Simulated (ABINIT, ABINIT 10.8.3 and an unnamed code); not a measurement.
# Do two plane-wave codes agree on CdH2O2 (P-3m1)?

Aim: repeat a many-body step on CdH2O2 (P-3m1) in a second program.

Calculated with ABINIT 10.8.3 and the unnamed code; PBEsol and many-body steps on it, plane waves.

## (1) Starting point

It takes space group P-3m1 (No. 164, trigonal). Conventional cell: a = 3.516 Å, b = 3.516 Å, c = 4.643 Å, α = 90.00°, β = 90.00°, γ = 120.00°. Nearest to Cd lie 6 O at 2.32 Å. Nearest to H lie 1 O at 0.97 Å. Nearest to O lie 1 H at 0.97 Å and 3 Cd at 2.32 Å. Farther neighbours and most contacts between anions are not listed.

The cell and positions are those that the Materials Project relaxed with its own functionals (PBE, PBE+U or r2SCAN), kept fixed.

## (2) Empty states on the mesh, 3×3×2 mesh, 105 bands

This step: ABINIT 10.8.3; DFT, PBEsol, plane waves, norm-conserving pseudopotentials.

The sums over transitions need many empty states on a uniform mesh; this step solves for them.

Input file run.abi:

```
acell 3*1.0 Angstrom
rprim 
  3.515525964753 0.000000000011 0.000000000000
  -1.757762982386 3.044534793135 0.000000000000
  0.000000000000 0.000000000000 4.642979290000
ntypat 3
znucl 48 1 8
natom 5
typat 1 2 2 3 3
xred 
  0.000000000000 0.000000000000 0.000000000000
  0.666666666667 0.333333333333 0.550960720000
  0.333333333333 0.666666666667 0.449039280000
  0.666666666667 0.333333333333 0.759372000000
  0.333333333333 0.666666666667 0.240628000000
pp_dirpath "pseudos"
pseudos "Cd.upf, H.upf, O.upf"
ecut 47
ngkpt 3 3 2
nshiftk 1
shiftk 0 0 0
kptopt 1
chksymbreak 0
iscf -2
irdden 1
istwfk *1
nband 105
nbdbuf 8
tolwfr 1e-09
nstep 60
prtvol 0
indata_prefix "in"
outdata_prefix "out"
tmpdata_prefix "tmp"
```

Run with:

```
$ OMP_NUM_THREADS=1 mpirun -n 4 abinit run.abi > log
```

Numbers of over 12 decimals in the logs are rounded to 6 here.

Output:

```text
.Version 10.8.3 of ABINIT. v10.8.2 released Aug 2026.

 Symmetries : space group P-3 m 1 (#164); Bravais hP (primitive hexag.)
[... echo of the input left out ...]
== DATASET  1 ==================================================================
-   mpi_nproc: 4, omp_nthreads: 1 (-1 if OMP is not activated)

--- !DatasetInfo
iteration_state: {dtset: 1, }
dimensions: {natom: 5, nkpt: 6, mband: 105, nsppol: 1, nspinor: 1, nspden: 1, mpw: 5160, }
cutoff_energies: {ecut:  47.0, pawecutdg:  -1.0, }
[...]
2.61092    2.61092    2.61491    2.63357    2.63357    2.67574    2.67932    2.70924
   2.75071    2.75071    2.77170    2.83069    2.83069    2.83581    2.83581    2.86253
   2.86257
 prteigrs : prtvol=0 or 1, do not print more k-points.

== END DATASET(S) ==============================================================
================================================================================

 -outvars: echo values of variables after computation  --------
            nband         105
             nkpt           6
          spgroup         164
 [... the other variables as echoed above ...]

 Calculation completed.
```

Elapsed: 37 s, on 4 MPI ranks of Arm Neoverse V2, shared host; peak memory 0.34 GiB; 2.4 min of CPU time.

This step gave:

* gap: 1.704 eV
* k of the valence top: 0, 0, 0.5
* k of the conduction bottom: 0, 0, 0
* least direct gap: 1.983 eV
* k points computed: 6
* lowest point of the top converged band, above the valence top: 71.8089 eV

On this mesh the gap is 1.704 eV.

The density comes from a self-consistent run that is not shown.

## (3) Screening, 3×3×2 mesh, 49 bands, screening to 114.3 eV

The RPA dielectric matrix is built and inverted for each q.

This step: RPA screening on PBEsol, plane waves, norm-conserving pseudopotentials.

Changes to run.abi since step 2:

```diff
@@ -23,10 +23,11 @@
 chksymbreak 0
-iscf -2
-irdden 1
 istwfk *1
-nband 105
-nbdbuf 8
-tolwfr 1e-09
-nstep 60
-prtvol 0
+occopt 1
+irdwfk 1
+optdriver 3
+nband 49
+ecuteps 4.2
+inclvkb 2
+awtr 1
+symchi 1
 indata_prefix "in"
```

Output:

```text
.Version 10.8.3 of ABINIT. v10.8.2 released Aug 2026.

 Symmetries : space group P-3 m 1 (#164); Bravais hP (primitive hexag.)
[... echo of the input left out ...]
== DATASET  1 ==================================================================
-   mpi_nproc: 4, omp_nthreads: 1 (-1 if OMP is not activated)

--- !DatasetInfo
iteration_state: {dtset: 1, }
dimensions: {natom: 5, nkpt: 6, mband: 49, nsppol: 1, nspinor: 1, nspden: 1, mpw: 5160, }
cutoff_energies: {ecut:  47.0, pawecutdg:  -1.0, }
electrons: {nelect:   3.40000000E+01, charge:   0.00000000E+00, occopt:   1.00000000E+00, tsmear:   1.00000000E-02, }

 SCREENING: Calculation of the susceptibility and dielectric matrices

 Based on a program developped by R.W. Godby, V. Olevano, G. Onida, and L. Reining.
 Incorporated in ABINIT by V. Olevano, G.-M. Rignanese, and M. Torrent.
.Using double precision arithmetic ; gwpc =  8

[... cell and pseudopotentials left out ...]
--------------------------------------------------------------------------------

 ==== K-mesh for the wavefunctions ====
 Number of points in the irreducible wedge :     6
[... list of points left out ...]
 Together with 12 symmetry operations and time-reversal symmetry
 yields    18 points in the full Brillouin Zone.

 ==== Q-mesh for the screening function ====
 Number of points in the irreducible wedge :     6
[... list of points left out ...]
 Together with 12 symmetry operations and time-reversal symmetry
 yields    18 points in the full Brillouin Zone.

 setmesh: FFT mesh size selected  =    24x   24x   36
          total number of points  =        20736

 vcoul_init : cutoff-mode = AUXILIARY_FUNCTION
 q-points for optical limit:   1
     1)      0.000010    0.000020    0.000030

- screening: taking advantage of time-reversal symmetry
- Maximum band index for partially occupied states nbvw = 17
- Remaining bands to be divided among processors   nbcw = 32
- Number of bands treated by each node ~8

 Number of electrons calculated from density =   34.0000; Expected =   34.0000
 average of density, n =  0.101385
 r_s =    1.3304
 omega_plasma =   30.7145 [eV]

 calculating chi0 at frequencies [eV] :
  1    0.000000E+00    0.000000E+00
  2    0.000000E+00    3.071445E+01

--------------------------------------------------------------------------------
  q-point number  1        q = ( 0.000000, 0.000000, 0.000000) [r.l.u.]
--------------------------------------------------------------------------------
[... chi0 elements left out ...]
 For q-point:  0.000010 0.000020 0.000030
  dielectric constant =   3.9088
  dielectric constant without local fields =   4.1180

  Average fulfillment of the sum rule on Im[epsilon] for q-point    1 :     31.93  [%]
[... wings left out ...]
  q-point number  2        q = ( 0.333333, 0.000000, 0.000000) [r.l.u.]
--------------------------------------------------------------------------------
[... chi0 elements left out ...]
  Average fulfillment of the sum rule on Im[epsilon] for q-point    2 :     40.91  [%]

 [... 4 further q-points ...]
```

Run time: 6.3 s. Hardware: 4 MPI ranks; peak memory 0.65 GiB; 25 s of CPU time.

Numbers from this step:

* ε∞ with local fields, on this mesh, along the program's q direction: 3.909
* the same without local fields: 4.118
* plasma frequency: 30.71 eV
* plane waves in the screening matrix: 135

Local fields lower ε∞ by 5 %. On a Γ-centred mesh this coarse the value itself is usually too large, while a short band sum pulls it down.

## (4) ABINIT, norm-conserving, Godby-Needs plasmon pole

The self-energy is evaluated for the states that the input lists, and the levels follow from it, in one-shot runs by the linearised quasiparticle equation.

This step: G0W0 on PBEsol, plane waves, norm-conserving pseudopotentials.

Changes to run.abi since step 3:

```diff
@@ -26,8 +26,17 @@
 irdwfk 1
-optdriver 3
+optdriver 4
 nband 49
+gwcalctyp 0
+ecutsigx 47
+symsigma 1
+nkptgw 2
+kptgw 
+  0.0000000000 0.0000000000 0.5000000000
+  0.0000000000 0.0000000000 0.0000000000
+bdgw 
+  16 19
+  16 19
 ecuteps 4.2
-inclvkb 2
-awtr 1
-symchi 1
+irdscr 1
+ppmodel 1
 indata_prefix "in"
```

Output:

```text
.Version 10.8.3 of ABINIT. v10.8.2 released Aug 2026.

 Symmetries : space group P-3 m 1 (#164); Bravais hP (primitive hexag.)
[... echo of the input left out ...]
== DATASET  1 ==================================================================
-   mpi_nproc: 4, omp_nthreads: 1 (-1 if OMP is not activated)

--- !DatasetInfo
iteration_state: {dtset: 1, }
dimensions: {natom: 5, nkpt: 6, mband: 49, nsppol: 1, nspinor: 1, nspden: 1, mpw: 5160, }
cutoff_energies: {ecut:  47.0, pawecutdg:  -1.0, }
electrons: {nelect:   3.40000000E+01, charge:   0.00000000E+00, occopt:   1.00000000E+00, tsmear:   1.00000000E-02, }

 SIGMA: Calculation of the GW corrections

 Based on a program developped by R.W. Godby, V. Olevano, G. Onida, and L. Reining.
 Incorporated in ABINIT by V. Olevano, G.-M. Rignanese, and M. Torrent.
.Using double precision arithmetic ; gwpc =  8

[... cell and pseudopotentials left out ...]
--------------------------------------------------------------------------------

 ==== K-mesh for the wavefunctions ====
 Number of points in the irreducible wedge :     6
[... list of points left out ...]
 Together with 12 symmetry operations and time-reversal symmetry
 yields    18 points in the full Brillouin Zone.

 ==== Q-mesh for screening function ====
 Number of points in the irreducible wedge :     6
[... list of points left out ...]
 Together with 12 symmetry operations and time-reversal symmetry
 yields    18 points in the full Brillouin Zone.

 vcoul_init : cutoff-mode = AUXILIARY_FUNCTION
 q-points for optical limit:   1
     1)      0.000010    0.000020    0.000030
 setmesh: FFT mesh size selected  =    36x   36x   60
          total number of points  =        77760

 Number of electrons calculated from density =   34.0000; Expected =   34.0000
 average of density, n =  0.101385
 r_s =    1.3304
 omega_plasma =   30.7145 [eV]

 === KS Band Gaps ===
  >>>> For spin  1
   Minimum direct gap =   1.9829 [eV], located at k-point      :   0.0000  0.0000  0.0000
   Fundamental gap    =   1.7039 [eV], Top of valence bands at :   0.0000  0.0000  0.5000
                                       Bottom of conduction at :   0.0000  0.0000  0.0000
 SIGMA fundamental parameters:
 PLASMON POLE MODEL  1
 number of plane-waves for SigmaX                 5133
 number of plane-waves for SigmaC and W            135
 number of plane-waves for wavefunctions          5133
 number of bands                                    49
 number of independent spin polarizations            1
 number of spinorial components                      1
 number of k-points in IBZ                           6
 number of q-points in IBZ                           6
 number of symmetry operations                      12
 number of k-points in BZ                           18
 number of q-points in BZ                           18
 number of frequencies for dSigma/dE                 9
 frequency step for dSigma/dE [eV]                0.25
 number of omega for Sigma on real axis              0
 max omega for Sigma on real axis  [eV]           0.00
 zcut for avoiding poles [eV]                     0.10

 EPSILON^-1 parameters (SCR file):
 dimension of the eps^-1 matrix on file            135
 dimension of the eps^-1 matrix used               135
 number of plane-waves for wavefunctions          5133
 number of bands                                    49
 number of q-points in IBZ                           6
 number of frequencies                               2
 number of real frequencies                          1
 number of imag frequencies                          1

 matrix elements of self-energy operator (all in [eV])

 Perturbative Calculation

--- !SelfEnergy_ee
iteration_state: {dtset: 1, }
kpoint     : [   0.000,    0.000,    0.500, ]
spin       : 1
KS_gap     :    4.351
QP_gap     :    6.048
Delta_QP_KS:    1.697
data: !SigmaeeData |
     Band     E0 <VxcDFT>   SigX SigC(E0)      Z dSigC/dE  Sig(E)    E-E0       E
       16   3.042 -21.600 -27.187   4.959   0.793  -0.262 -22.098  -0.498   2.544
       17   3.042 -21.600 -27.187   4.959   0.793  -0.262 -22.098  -0.498   2.544
       18   7.393 -10.891  -6.212  -3.265   0.849  -0.178  -9.692   1.199   8.592
       19   7.401 -15.175 -10.155  -2.955   0.835  -0.198 -13.451   1.724   9.125

--- !SelfEnergy_ee
iteration_state: {dtset: 1, }
kpoint     : [   0.000,    0.000,    0.000, ]
spin       : 1
KS_gap     :    1.983
QP_gap     :    3.719
Delta_QP_KS:    1.736
data: !SigmaeeData |
     Band     E0 <VxcDFT>   SigX SigC(E0)      Z dSigC/dE  Sig(E)    E-E0       E
       16   2.763 -21.231 -26.899   4.954   0.792  -0.262 -21.796  -0.565   2.197
       17   2.763 -21.231 -26.899   4.954   0.792  -0.262 -21.796  -0.565   2.197
       18   4.745 -12.230  -7.885  -2.963   0.847  -0.181 -11.060   1.171   5.916
       19   9.234  -9.581  -4.726  -3.411   0.856  -0.169  -8.345   1.236  10.470

== END DATASET(S) ==============================================================
================================================================================

 -outvars: echo values of variables after computation  --------
           etotal      0.0000000000E+00
            nband          49
             nkpt           6
          spgroup         164
 [... the other variables as echoed above ...]

 Calculation completed.
```

It took 3 s on 4 MPI ranks; peak memory 0.16 GiB; 12 s of CPU time.

This step gave:

```yaml
g0w0_gap_on_the_points_computed: 3.372 eV
starting_gap_on_the_mesh: 1.704 eV
k_of_the_valence_top: 0, 0, 0.5
k_of_the_conduction_bottom: 0, 0, 0
z_at_the_valence_top: 0.793
z_at_the_conduction_bottom: 0.847
least_direct_g0w0_gap_on_the_computed_points: 3.719 eV
```

The gap on the mesh goes from 1.70 eV to 3.37 eV, a correction of +1.67 eV.

## (5) Screening, 3×3×2 mesh, 49 bands, screening to 114.3 eV

This step: RPA screening on PBEsol, plane waves, norm-conserving pseudopotentials.

Changes to run.abi since step 4:

```diff
@@ -26,17 +26,14 @@
 irdwfk 1
-optdriver 4
+optdriver 3
 nband 49
-gwcalctyp 0
-ecutsigx 47
-symsigma 1
-nkptgw 2
-kptgw 
-  0.0000000000 0.0000000000 0.5000000000
-  0.0000000000 0.0000000000 0.0000000000
-bdgw 
-  16 19
-  16 19
 ecuteps 4.2
-irdscr 1
-ppmodel 1
+inclvkb 2
+awtr 1
+symchi 1
+gwcalctyp 2
+nfreqre 16
+freqremax 40 eV
+nfreqim 8
+spmeth 1
+nomegasf 120
 indata_prefix "in"
```

Output:

```text
.Version 10.8.3 of ABINIT. v10.8.2 released Aug 2026.

 Symmetries : space group P-3 m 1 (#164); Bravais hP (primitive hexag.)
[... echo of the input left out ...]
== DATASET  1 ==================================================================
-   mpi_nproc: 4, omp_nthreads: 1 (-1 if OMP is not activated)

--- !DatasetInfo
iteration_state: {dtset: 1, }
dimensions: {natom: 5, nkpt: 6, mband: 49, nsppol: 1, nspinor: 1, nspden: 1, mpw: 5160, }
cutoff_energies: {ecut:  47.0, pawecutdg:  -1.0, }
electrons: {nelect:   3.40000000E+01, charge:   0.00000000E+00, occopt:   1.00000000E+00, tsmear:   1.00000000E-02, }

 SCREENING: Calculation of the susceptibility and dielectric matrices

 Based on a program developped by R.W. Godby, V. Olevano, G. Onida, and L. Reining.
 Incorporated in ABINIT by V. Olevano, G.-M. Rignanese, and M. Torrent.
.Using double precision arithmetic ; gwpc =  8

[... cell and pseudopotentials left out ...]
--------------------------------------------------------------------------------

 ==== K-mesh for the wavefunctions ====
 Number of points in the irreducible wedge :     6
[... list of points left out ...]
 Together with 12 symmetry operations and time-reversal symmetry
 yields    18 points in the full Brillouin Zone.

 ==== Q-mesh for the screening function ====
 Number of points in the irreducible wedge :     6
[... list of points left out ...]
 Together with 12 symmetry operations and time-reversal symmetry
 yields    18 points in the full Brillouin Zone.

 setmesh: FFT mesh size selected  =    24x   24x   36
          total number of points  =        20736

 vcoul_init : cutoff-mode = AUXILIARY_FUNCTION
 q-points for optical limit:   1
     1)      0.000010    0.000020    0.000030

- screening: taking advantage of time-reversal symmetry
- Maximum band index for partially occupied states nbvw = 17
- Remaining bands to be divided among processors   nbcw = 32
- Number of bands treated by each node ~8

 Number of electrons calculated from density =   34.0000; Expected =   34.0000
 average of density, n =  0.101385
 r_s =    1.3304
 omega_plasma =   30.7145 [eV]

 calculating chi0 at frequencies [eV] :
  1    0.000000E+00    0.000000E+00
  2    2.666667E+00    0.000000E+00
  3    5.333333E+00    0.000000E+00
[...]
23    0.000000E+00    7.822436E+01
 24    0.000000E+00    1.101408E+02

--------------------------------------------------------------------------------
  q-point number  1        q = ( 0.000000, 0.000000, 0.000000) [r.l.u.]
--------------------------------------------------------------------------------
[... chi0 elements left out ...]
  [... further frequencies ...]

 No. of calculated frequencies >  15, stop printing
 For q-point:  0.000010 0.000020 0.000030
  dielectric constant =   3.9966
  dielectric constant without local fields =   4.2110

  Average fulfillment of the sum rule on Im[epsilon] for q-point    1 :     31.92  [%]
[... wings left out ...]
  q-point number  2        q = ( 0.333333, 0.000000, 0.000000) [r.l.u.]
--------------------------------------------------------------------------------
[... chi0 elements left out ...]
  [... further frequencies ...]

 No. of calculated frequencies >  15, stop printing
  Average fulfillment of the sum rule on Im[epsilon] for q-point    2 :     40.91  [%]

 [... 4 further q-points ...]
```

Run time: 7.3 s. Hardware: 4 MPI ranks; peak memory 0.76 GiB.

Numbers from this step:

| Quantity | Value |
| --- | --- |
| ε∞ with local fields, on this mesh, along the program's q direction | 3.997 |
| the same without local fields | 4.211 |
| plasma frequency | 30.71 eV |
| plane waves in the screening matrix | 135 |

(Part 1 of 3 ends here.)

[Paths, hosts, dates, memory and timing lines, banners, echoed tables and standing remarks are left out of the program output.]

[Logs are printed without paths, hosts, clocks, repeated set-up lines and the standing remarks that a program may print on its own settings, such as how far it seeks lower states.]

[Runs of the session that timed out or met a known fault of the program may be left out.]

[Hosts, paths, dates, database ids (printed as entryN), source tags and the programs' standing remarks are cut or masked in the printed files.]

[G0W0 gaps are taken among the corrected bands and points alone; a level outside them can change the order at an edge.]

[Where the unnamed code stands beside ABINIT at settings called matched, ABINIT's density can come from a denser mesh and the files from another edition; pairs whose starting gaps differed by over 0.03 eV were left out, so agreement reads better than it is.]
